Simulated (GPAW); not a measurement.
The K K edge of atom 2 in KCaCl3 (Cm), with 7 Cl at 3.75 to 3.83 Å and 5 Cl at 3.88 to 3.89 Å (distorted cuboctahedral, site symmetry m), was computed in 2 ways: full core hole (charged cell) and no core hole. Program and functional: GPAW, LDA, Gaussian full width 0.9 eV up to 4 eV, rising linearly to 3.5 eV at 25 eV; cells of 5 atoms.

Each run is counted from its own lowest empty level or Fermi level and scaled to a mean of 1 over its first 20 eV.

```
E (eV)  run 1  run 2
  -2.0   0.00   0.00
  -1.4   0.00   0.00
  -0.8   0.00   0.00
  -0.2   0.00   0.00
   0.4   0.03   0.03
   1.0   0.12   0.09
   1.6   0.23   0.08
   2.2   0.49   0.13
   2.8   0.86   0.65
   3.4   1.14   1.73
   4.0   1.35   2.72
   4.6   1.76   3.19
   5.2   2.96   2.70
   5.8   2.36   1.36
   6.4   0.85   0.46
   7.0   0.38   0.33
   7.6   0.31   0.39
   8.2   0.26   0.37
   8.8   0.25   0.34
   9.4   0.33   0.37
  10.0   0.45   0.46
  10.6   0.66   0.60
  11.2   0.97   0.90
  11.8   1.26   1.28
  12.4   1.42   1.54
  13.0   1.49   1.58
  13.6   1.56   1.44
  14.2   1.61   1.31
  14.8   1.63   1.26
  15.4   1.61   1.29
  16.0   1.46   1.33
  16.6   1.21   1.27
  17.2   0.96   1.07
  17.8   0.80   0.85
  18.4   0.74   0.69
  19.0   0.76   0.63
  19.6   0.81   0.64
  20.2   0.89   0.70
  20.8   0.97   0.77
  21.4   1.02   0.85
  22.0   1.03   0.92
  22.6   1.01   0.95
  23.2   0.99   0.95
  23.8   0.99   0.94
  24.4   1.03   0.95
  25.0   1.11   0.98
  25.6   1.21   1.07
  26.2   1.32   1.17
  26.8   1.42   1.27
  27.4   1.48   1.31
  28.0   1.47   1.28
  28.6   1.39   1.18
  29.2   1.27   1.04
  29.8   1.13   0.90
  30.4   1.02   0.79
  31.0   0.94   0.71
```

Which run is which?

Run 1: no core hole (area from −2 to 6 eV 6.6, main maxima 5.4 eV (3.06), 14.9 eV (1.64) and 27.7 eV (1.48)). Run 2: full core hole (charged cell) (area from −2 to 6 eV 7.5, main maxima 4.7 eV (3.19), 12.8 eV (1.59), 16.0 eV (1.33) and 27.5 eV (1.31)). With each curve scaled to its own mean, the area from −2 to 6 eV with the hole is 7.5 against 6.6, and the centre of weight from −1 to 20 eV moves by -0.4 eV (first and strongest maxima below 20 eV: 5.4 eV (3.06) and 14.9 eV (1.64) without the hole, 4.7 eV (3.19), 12.8 eV (1.59) and 16.0 eV (1.33) with it); the shape changes all the same, by 30 % r.m.s.

Measured cost of the runs behind these results (GPAW, LDA, KCaCl3, 5 atoms, cutoff 430 eV), all on 4 MPI ranks of Intel Xeon 6975P-C (Granite Rapids), shared host:

| run | k-mesh | spectrum's k-mesh | empty bands | core hole | wall time |
| --- | --- | --- | --- | --- | --- |
| SCF | 5×5×5 | – | – | – | 8 s |
| core-level spectrum | 5×5×5 | 4×4×4 | 97 | – | 24 s |
| core-level spectrum | 4×4×4 | 4×4×4 | 97 | FCH | 23 s |

[Banner, clock and machine lines of the logs are left out without a mark of their own.]

[Logs are printed without paths, hosts, clocks, repeated set-up lines and the standing remarks that a program may print on its own settings, such as how far it seeks lower states.]

[Hosts, paths, dates, database ids (printed as entryN), source tags and the programs' standing remarks are cut or masked in the printed files.]

[Lists of maxima count a maximum above −3 eV only where it reaches 4 % of the highest in the window and stands out from its surroundings by 2 % of it (1.5 % where it reaches 55 %); shoulders and weaker maxima are passed over, and of the rest the first, up to two pre-edge ones and the few strongest are named.]
